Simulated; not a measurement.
# What other settings do to the phonons of GaNi (Pm-3m), part 2 of 2

Which inputs matter for the phonons of GaNi (Pm-3m), and which break the run?

DFT PBEsol, scalar-relativistic, plane waves, PAW.

So far, highest frequency on the path or at a solved wavevector (cm⁻¹): step 3 (phonons on a q mesh) 249.

The database entry behind the starting cell differs from later determinations by our own check (about 0.2 % long), so it need not match the best structure at ambient conditions.

## Step 5: Test: Methfessel-Paxton smearing 0.05 eV

The change under test: Methfessel-Paxton smearing 0.05 eV. Smearing changes how the states near the Fermi level or the gap screen a displacement. Against the base run the input also has a 2×2×2 q mesh.

Contents of input.yaml:

```yaml
crystal:
  lattice:
    - [2.8728911496, 0.0, 0.0]
    - [0.0, 2.8728911496, 0.0]
    - [0.0, 0.0, 2.8728911496]
  atoms:
    - { symbol: Ga, position: [0.0, 0.0, 0.0] }
    - { symbol: Ni, position: [0.5, 0.5, 0.5] }
kpoints:
  mp_grid: { grid: [16, 16, 16] }
hamiltonian:
  xc: pbesol
scf:
  occupations: { method: methfessel_paxton, width: 0.05 }
output:
  eigenvalues: true
phonons:
  method: dfpt
  qmesh: [2, 2, 2]
  temperatures: { t_max: 1000, t_step: 50 }
  qpath:
    path:
      - [[0.0, 0.0, 0.0], [0.0, 0.5, 0.0], [0.5, 0.5, 0.0], [0.0, 0.0, 0.0], [0.5, 0.5, 0.5], [0.0, 0.5, 0.0]]
      - [[0.5, 0.5, 0.5], [0.5, 0.5, 0.0]]
    npoints: 10
```

Started as:

```console
$ dft run input.yaml --threads 4 --pin off --max-ram 7168MiB --backend cpu --events-out ev --progress --plain --runs-dir out
```

Numbers of over 12 decimals in the logs are rounded to 6 here.

Output:

```text
Engine: dft, aarch64-unknown-linux-gnu
Pseudopotentials: kind: paw
Pseudopotential: Ga, paw, valence charge 13, recommended cutoff 420 eV (normal), Ga.paw
Pseudopotential: Ni, paw, valence charge 18, recommended cutoff 420 eV (normal), Ni.paw
Functional definition: PBEsol
  exchange = pbesol_x
  correlation = pbesol_c
Crystal: 2 atoms, lattice volume = 23.711 Å³
Basis set: ecut = 420 eV, 461 PW (Γ), exchange–correlation on 40×40×40 points (8 copies of the dense FFT grid, shifted against one another)
Bands: 20, of which v1, the nominal top of the filled ones, is band 16 counted from 1 (15 counted from 0)
Symmetry: 48 space group operations
k-points: 165 of 4096
Non-local potential: Ga, projectors of the file, l = 0: 2, l = 1: 2, l = 2: 3, l = 3: 1
Non-local potential: Ni, projectors of the file, l = 0: 3, l = 1: 2, l = 2: 3, l = 3: 1
PAW form: soft (Blöchl's): semilocal exchange-correlation on the pseudo side does not see the compensation charge
PAW frozen core: Ga, regenerated for the run's functional, and the local potential with it (the file was generated under x = pbe(κ = 0.804, μ = 0.219515), c = pbe(β = 0.066725))
PAW frozen core: Ni, regenerated for the run's functional, and the local potential with it (the file was generated under x = pbe(κ = 0.804, μ = 0.219515), c = pbe(β = 0.066725))
PAW one-centre angular grid: Ga, 590 points (default); XC on 64 Gauss nodes
PAW one-centre angular grid: Ni, 590 points (default); XC on 64 Gauss nodes
Initial density: superposition of atomic densities (neutral atoms: chi_scale 0, normalization atom), corrected by the library's trained network
Initial wavefunctions: pseudopotential atomic-orbital guess
Functional: x = pbesol(κ = 0.804, μ = 0.123457), c = pbesol(β = 0.046)
SCF iter   1: F=—  HF=-9549.009720 eV  |F-HF|=—  |Δ(HF+E_count)|=         —  Δρ=2.07e-2  dr2=6.18e-2  ethr=1.77e-3  ⟨swp⟩=5.6  Hψ=13934  notcnv=0
preconditioner: auto → none  [insulator: Δε(μ)=0.042 eV  Ē_g=15.206 eV  σ=0.050 eV  W_gap=0.64  n_scr=6 (ndim 8)  ℏωp=36.6 eV  f_vac=0.000  D(μ)=1.03/eV (n_scr^D=6)  ε∞_Penn≈6.8]
SCF iter   2: F=—  HF=-9549.001292 eV  |F-HF|=—  |Δ(HF+E_count)|=   8.43e-3  S|Δr|=    0.00e0  Δρ=3.93e-3  dr2=3.38e-3  ethr=1.99e-4  ⟨swp⟩=2.0  Hψ=5318  notcnv=0  defer=72
SCF iter   3: F=—  HF=-9549.000852 eV  |F-HF|=—  |Δ(HF+E_count)|=   4.39e-4  S|Δr|=    0.00e0  Δρ=1.26e-3  dr2=2.66e-4  ethr=1.09e-5  ⟨swp⟩=2.2  Hψ=5196  notcnv=0  defer=72
SCF iter   4: F=—  HF=-9549.000795 eV  |F-HF|=—  |Δ(HF+E_count)|=   5.73e-5  S|Δr|=    0.00e0  Δρ=4.02e-4  dr2=3.26e-5  ethr=8.57e-7  ⟨swp⟩=2.0  Hψ=4126  notcnv=0  defer=72
SCF iter   5: F=—  HF=-9549.000788 eV  |F-HF|=—  |Δ(HF+E_count)|=   7.03e-6  S|Δr|=    0.00e0  Δρ=5.50e-5  dr2=1.76e-7  ethr=1.05e-7  ⟨swp⟩=2.0  Hψ=4478  notcnv=0  defer=72
SCF iter   6: F=—  HF=-9549.000786 eV  |F-HF|=—  |Δ(HF+E_count)|=   1.96e-6  S|Δr|=    0.00e0  Δρ=5.48e-6  dr2=3.12e-9  ethr=5.68e-10  ⟨swp⟩=2.0  Hψ=5385  notcnv=0  defer=72
SCF iter   7: F=—  HF=-9549.000786 eV  |F-HF|=—  |Δ(HF+E_count)|=  8.64e-10  S|Δr|=    0.00e0  Δρ=4.50e-7  dr2=2.67e-11  ethr=1.01e-11  ⟨swp⟩=2.1  Hψ=5068  notcnv=0  defer=72
SCF iter   8: F=-9549.000786 eV  HF=-9549.000786 eV  |F-HF|=1.82e-12  |Δ(HF+E_count)|=  1.82e-12  S|Δr|=    0.00e0  Δρ=3.15e-8  dr2=1.24e-13  ethr=1.00e-12  ⟨swp⟩=6.5  Hψ=15095  notcnv=0
SCF 1 converged in 8 iterations: F = -9549.000786 eV  dr2 = 1.24e-13
[...]
phonons: the bands overlap, so this run is a metal and interpolates without the dipole-dipole term. If the crystal is really an insulator or semiconductor, its LO-TO splitting is missing
NSCF: frozen V_eff on 165 k-points
NSCF: frozen V_eff on 405 k-points
DFPT response loops at q = (0, 0, 0) (fractional): preconditioner auto → Kerker (q_TF=auto, 2.853 Å⁻¹) (partly filled bands, converged f_vac=0.000); β = 1.00, the filter's whole step (`scf.mixing.beta` (0.50) is not read by the response loops under this deck's `scf.mixing.preconditioner`; to damp them name `kerker` or `kerker_dos`, under which they read `scf.mixing.beta`, and type it under 1.00, their step now; both keys bind the ground state too); Broyden in place of MSR1
NSCF: frozen V_eff on 1458 k-points
DFPT response loops at q = (0, 0, -0.5) (fractional): mixed as the last ones told, above
NSCF: frozen V_eff on 1458 k-points
DFPT response loops at q = (0, -0.5, -0.5) (fractional): mixed as the last ones told, above
```

It took 2 min on 4 threads of Arm Neoverse N1, shared host; peak memory 1.3 GiB.

The run was cut off at the time limit after its SCF cycle had converged; no result of it is taken.

The program's message: “Warning: RAYON”

## Step 6: Test: Gaussian smearing 0.01 eV

The change under test: Gaussian smearing 0.01 eV. Smearing changes how the states near the Fermi level or the gap screen a displacement. Against the base run the input also has a 2×2×2 q mesh.

input.yaml: that of step 5 with these lines changed.

```diff
@@ -13,3 +13,3 @@
 scf:
-  occupations: { method: methfessel_paxton, width: 0.05 }
+  occupations: { method: gaussian, width: 0.01 }
 output:
```

Output:

```text
Engine: dft, aarch64-unknown-linux-gnu
Pseudopotentials: kind: paw
Pseudopotential: Ga, paw, valence charge 13, recommended cutoff 420 eV (normal), Ga.paw
Pseudopotential: Ni, paw, valence charge 18, recommended cutoff 420 eV (normal), Ni.paw
Functional definition: PBEsol
  exchange = pbesol_x
  correlation = pbesol_c
Crystal: 2 atoms, lattice volume = 23.711 Å³
Basis set: ecut = 420 eV, 461 PW (Γ), exchange–correlation on 40×40×40 points (8 copies of the dense FFT grid, shifted against one another)
Bands: 20, of which v1, the nominal top of the filled ones, is band 16 counted from 1 (15 counted from 0)
Symmetry: 48 space group operations
k-points: 165 of 4096
Non-local potential: Ga, projectors of the file, l = 0: 2, l = 1: 2, l = 2: 3, l = 3: 1
Non-local potential: Ni, projectors of the file, l = 0: 3, l = 1: 2, l = 2: 3, l = 3: 1
PAW form: soft (Blöchl's): semilocal exchange-correlation on the pseudo side does not see the compensation charge
PAW frozen core: Ga, regenerated for the run's functional, and the local potential with it (the file was generated under x = pbe(κ = 0.804, μ = 0.219515), c = pbe(β = 0.066725))
PAW frozen core: Ni, regenerated for the run's functional, and the local potential with it (the file was generated under x = pbe(κ = 0.804, μ = 0.219515), c = pbe(β = 0.066725))
PAW one-centre angular grid: Ga, 590 points (default); XC on 64 Gauss nodes
PAW one-centre angular grid: Ni, 590 points (default); XC on 64 Gauss nodes
Initial density: superposition of atomic densities (neutral atoms: chi_scale 0, normalization atom), corrected by the library's trained network
Initial wavefunctions: pseudopotential atomic-orbital guess
Functional: x = pbesol(κ = 0.804, μ = 0.123457), c = pbesol(β = 0.046)
SCF iter   1: F=—  HF=-9549.009753 eV  |F-HF|=—  |Δ(HF+E_count)|=         —  Δρ=2.08e-2  dr2=6.18e-2  ethr=1.77e-3  ⟨swp⟩=5.1  Hψ=14257  notcnv=0
preconditioner: auto → none  [insulator: Δε(μ)=0.042 eV  Ē_g=15.206 eV  σ=0.010 eV  W_gap=0.79  n_scr=6 (ndim 8)  ℏωp=36.6 eV  f_vac=0.000  D(μ)=1.34/eV (n_scr^D=18)  ε∞_Penn≈6.8]
SCF iter   2: F=—  HF=-9549.001322 eV  |F-HF|=—  |Δ(HF+E_count)|=   8.43e-3  Δρ=3.88e-3  dr2=3.30e-3  ethr=1.99e-4  ⟨swp⟩=2.1  Hψ=5320  notcnv=0  defer=84
SCF iter   3: F=—  HF=-9549.000892 eV  |F-HF|=—  |Δ(HF+E_count)|=   4.30e-4  Δρ=1.23e-3  dr2=2.56e-4  ethr=1.06e-5  ⟨swp⟩=2.6  Hψ=5688  notcnv=0  defer=84
SCF iter   4: F=—  HF=-9549.000836 eV  |F-HF|=—  |Δ(HF+E_count)|=   5.53e-5  Δρ=3.99e-4  dr2=3.22e-5  ethr=8.27e-7  ⟨swp⟩=2.0  Hψ=5705  notcnv=0  defer=84
SCF iter   5: F=—  HF=-9549.000829 eV  |F-HF|=—  |Δ(HF+E_count)|=   7.84e-6  Δρ=5.69e-5  dr2=1.89e-7  ethr=1.04e-7  ⟨swp⟩=2.0  Hψ=4550  notcnv=0  defer=84
SCF iter   6: F=—  HF=-9549.000827 eV  |F-HF|=—  |Δ(HF+E_count)|=   1.58e-6  Δρ=8.60e-6  dr2=1.01e-8  ethr=6.09e-10  ⟨swp⟩=2.0  Hψ=5379  notcnv=0  defer=84
SCF iter   7: F=—  HF=-9549.000827 eV  |F-HF|=—  |Δ(HF+E_count)|=   1.71e-9  Δρ=5.44e-7  dr2=4.46e-11  ethr=3.26e-11  ⟨swp⟩=2.1  Hψ=4983  notcnv=0  defer=84
SCF iter   8: F=-9549.000827 eV  HF=-9549.000827 eV  |F-HF|=0.00e0  |Δ(HF+E_count)|=  1.09e-11  Δρ=2.49e-8  dr2=1.01e-13  ethr=1.00e-12  ⟨swp⟩=7.0  Hψ=15433  notcnv=0
SCF 1 converged in 8 iterations: F = -9549.000827 eV  dr2 = 1.01e-13
[...]
phonons: the bands overlap, so this run is a metal and interpolates without the dipole-dipole term. If the crystal is really an insulator or semiconductor, its LO-TO splitting is missing
NSCF: frozen V_eff on 165 k-points
NSCF: frozen V_eff on 405 k-points
DFPT response loops at q = (0, 0, 0) (fractional): preconditioner auto → Kerker (q_TF=auto, 2.853 Å⁻¹) (partly filled bands, converged f_vac=0.000); β = 1.00, the filter's whole step (`scf.mixing.beta` (0.50) is not read by the response loops under this deck's `scf.mixing.preconditioner`; to damp them name `kerker` or `kerker_dos`, under which they read `scf.mixing.beta`, and type it under 1.00, their step now; both keys bind the ground state too); Broyden in place of MSR1
NSCF: frozen V_eff on 1458 k-points
DFPT response loops at q = (0, 0, -0.5) (fractional): mixed as the last ones told, above
NSCF: frozen V_eff on 1458 k-points
DFPT response loops at q = (0, -0.5, -0.5) (fractional): mixed as the last ones told, above
```

Run time: 2 min. Hardware: 4 threads; peak memory 1.2 GiB.

The run was cut off at the time limit after its SCF cycle had converged; no result of it is taken.

The program's message: “Warning: RAYON”

## Step 7: Test: response accuracy high

The change under test: response accuracy high. The key sets when the response loops end. Against the base run the input also has a 2×2×2 q mesh.

input.yaml: that of step 6 with these lines changed.

```diff
@@ -13,3 +13,3 @@
 scf:
-  occupations: { method: gaussian, width: 0.01 }
+  occupations: { method: methfessel_paxton, width: 0.15 }
 output:
@@ -25 +25,2 @@
     npoints: 10
+  response_accuracy: high
```

Output:

```text
Engine: dft, aarch64-unknown-linux-gnu
Pseudopotentials: kind: paw
Pseudopotential: Ga, paw, valence charge 13, recommended cutoff 420 eV (normal), Ga.paw
Pseudopotential: Ni, paw, valence charge 18, recommended cutoff 420 eV (normal), Ni.paw
Functional definition: PBEsol
  exchange = pbesol_x
  correlation = pbesol_c
Crystal: 2 atoms, lattice volume = 23.711 Å³
Basis set: ecut = 420 eV, 461 PW (Γ), exchange–correlation on 40×40×40 points (8 copies of the dense FFT grid, shifted against one another)
Bands: 20, of which v1, the nominal top of the filled ones, is band 16 counted from 1 (15 counted from 0)
Symmetry: 48 space group operations
k-points: 165 of 4096
Non-local potential: Ga, projectors of the file, l = 0: 2, l = 1: 2, l = 2: 3, l = 3: 1
Non-local potential: Ni, projectors of the file, l = 0: 3, l = 1: 2, l = 2: 3, l = 3: 1
PAW form: soft (Blöchl's): semilocal exchange-correlation on the pseudo side does not see the compensation charge
PAW frozen core: Ga, regenerated for the run's functional, and the local potential with it (the file was generated under x = pbe(κ = 0.804, μ = 0.219515), c = pbe(β = 0.066725))
PAW frozen core: Ni, regenerated for the run's functional, and the local potential with it (the file was generated under x = pbe(κ = 0.804, μ = 0.219515), c = pbe(β = 0.066725))
PAW one-centre angular grid: Ga, 590 points (default); XC on 64 Gauss nodes
PAW one-centre angular grid: Ni, 590 points (default); XC on 64 Gauss nodes
Initial density: superposition of atomic densities (neutral atoms: chi_scale 0, normalization atom), corrected by the library's trained network
Initial wavefunctions: pseudopotential atomic-orbital guess
Functional: x = pbesol(κ = 0.804, μ = 0.123457), c = pbesol(β = 0.046)
SCF iter   1: F=—  HF=-9549.009898 eV  |F-HF|=—  |Δ(HF+E_count)|=         —  Δρ=2.07e-2  dr2=6.15e-2  ethr=1.77e-3  ⟨swp⟩=5.0  Hψ=13377  notcnv=0
preconditioner: auto → none  [metal: Δε(μ)=0.042 eV  Ē_g=15.206 eV  σ=0.150 eV  W_gap=0.24  n_scr=6 (ndim 8)  ℏωp=36.6 eV  f_vac=0.000  D(μ)=0.73/eV (n_scr^D=6)  sad-step TF]
SCF iter   2: F=—  HF=-9549.002565 eV  |F-HF|=—  |Δ(HF+E_count)|=   7.33e-3  S|Δr|=    0.00e0  Δρ=8.47e-3  dr2=1.22e-2  ethr=1.99e-4  ⟨swp⟩=1.8  Hψ=4827  notcnv=0  defer=4
SCF iter   3: F=—  HF=-9549.001146 eV  |F-HF|=—  |Δ(HF+E_count)|=   1.42e-3  S|Δr|=    0.00e0  Δρ=1.55e-3  dr2=3.54e-4  ethr=3.95e-5  ⟨swp⟩=1.2  Hψ=3298  notcnv=0  defer=8
SCF iter   4: F=—  HF=-9549.001012 eV  |F-HF|=—  |Δ(HF+E_count)|=   1.33e-4  S|Δr|=    0.00e0  Δρ=4.79e-4  dr2=3.88e-5  ethr=1.14e-6  ⟨swp⟩=2.2  Hψ=4936  notcnv=0  defer=8
SCF iter   5: F=—  HF=-9549.000993 eV  |F-HF|=—  |Δ(HF+E_count)|=   1.92e-5  S|Δr|=    0.00e0  Δρ=8.41e-5  dr2=2.32e-7  ethr=1.25e-7  ⟨swp⟩=2.1  Hψ=4944  notcnv=0  defer=8
SCF iter   6: F=—  HF=-9549.000994 eV  |F-HF|=—  |Δ(HF+E_count)|=   5.54e-7  S|Δr|=    0.00e0  Δρ=1.04e-5  dr2=1.27e-8  ethr=7.47e-10  ⟨swp⟩=2.0  Hψ=5825  notcnv=0  defer=8
SCF iter   7: F=—  HF=-9549.000994 eV  |F-HF|=—  |Δ(HF+E_count)|=   1.12e-8  S|Δr|=    0.00e0  Δρ=9.52e-7  dr2=1.35e-10  ethr=4.08e-11  ⟨swp⟩=2.0  Hψ=5654  notcnv=0  defer=8
SCF iter   8: F=-9549.000994 eV  HF=-9549.000994 eV  |F-HF|=0.00e0  |Δ(HF+E_count)|=  9.46e-11  S|Δr|=    0.00e0  Δρ=1.20e-7  dr2=2.61e-12  ethr=1.00e-12  ⟨swp⟩=6.8  Hψ=15517  notcnv=0
SCF 1 converged in 8 iterations: F = -9549.000994 eV  dr2 = 2.61e-12
[...]
phonons: the bands overlap, so this run is a metal and interpolates without the dipole-dipole term. If the crystal is really an insulator or semiconductor, its LO-TO splitting is missing
NSCF: frozen V_eff on 165 k-points
NSCF: frozen V_eff on 405 k-points
DFPT response loops at q = (0, 0, 0) (fractional): preconditioner auto → Kerker (q_TF=auto, 2.853 Å⁻¹) (partly filled bands, converged f_vac=0.000); β = 1.00, the filter's whole step (`scf.mixing.beta` (0.50) is not read by the response loops under this deck's `scf.mixing.preconditioner`; to damp them name `kerker` or `kerker_dos`, under which they read `scf.mixing.beta`, and type it under 1.00, their step now; both keys bind the ground state too); Broyden in place of MSR1
```

Run time: 2 min. Hardware: 4 threads; peak memory 0.78 GiB.

The run was cut off at the time limit after its SCF cycle had converged; no result of it is taken.

The program's message: “Warning: RAYON”

## Step 8: Results

```
highest optical mode at the zone centre (no LO-TO term), base : 212 cm⁻¹
lowest optical zone-centre mode, base                         : 212 cm⁻¹
```

**Reading.** With field response on the run was refused at the start: a field response asked of a metal. With Methfessel-Paxton smearing 0.05 eV the run was stopped at its time limit after 117 s, which says nothing on the setting. With Gaussian smearing 0.01 eV the run was stopped at its time limit after 118 s, which says nothing on the setting. With response accuracy high the run was stopped at its time limit after 118 s, which says nothing on the setting. With no gap, or one that is small against the smearing, the frequencies hang on the k mesh and the smearing, most of all near Kohn anomalies. The phonon runs are without spin polarisation, although the cell has an odd electron count. These are harmonic frequencies at zero temperature: anharmonic shifts, linewidths and thermal expansion are left out.

[Logs are printed without paths, hosts, clocks, repeated set-up lines and the standing remarks that a program may print on its own settings, such as how far it seeks lower states.]

[Hosts, paths, dates, database ids (printed as entryN), source tags and the programs' standing remarks are cut or masked in the printed files.]
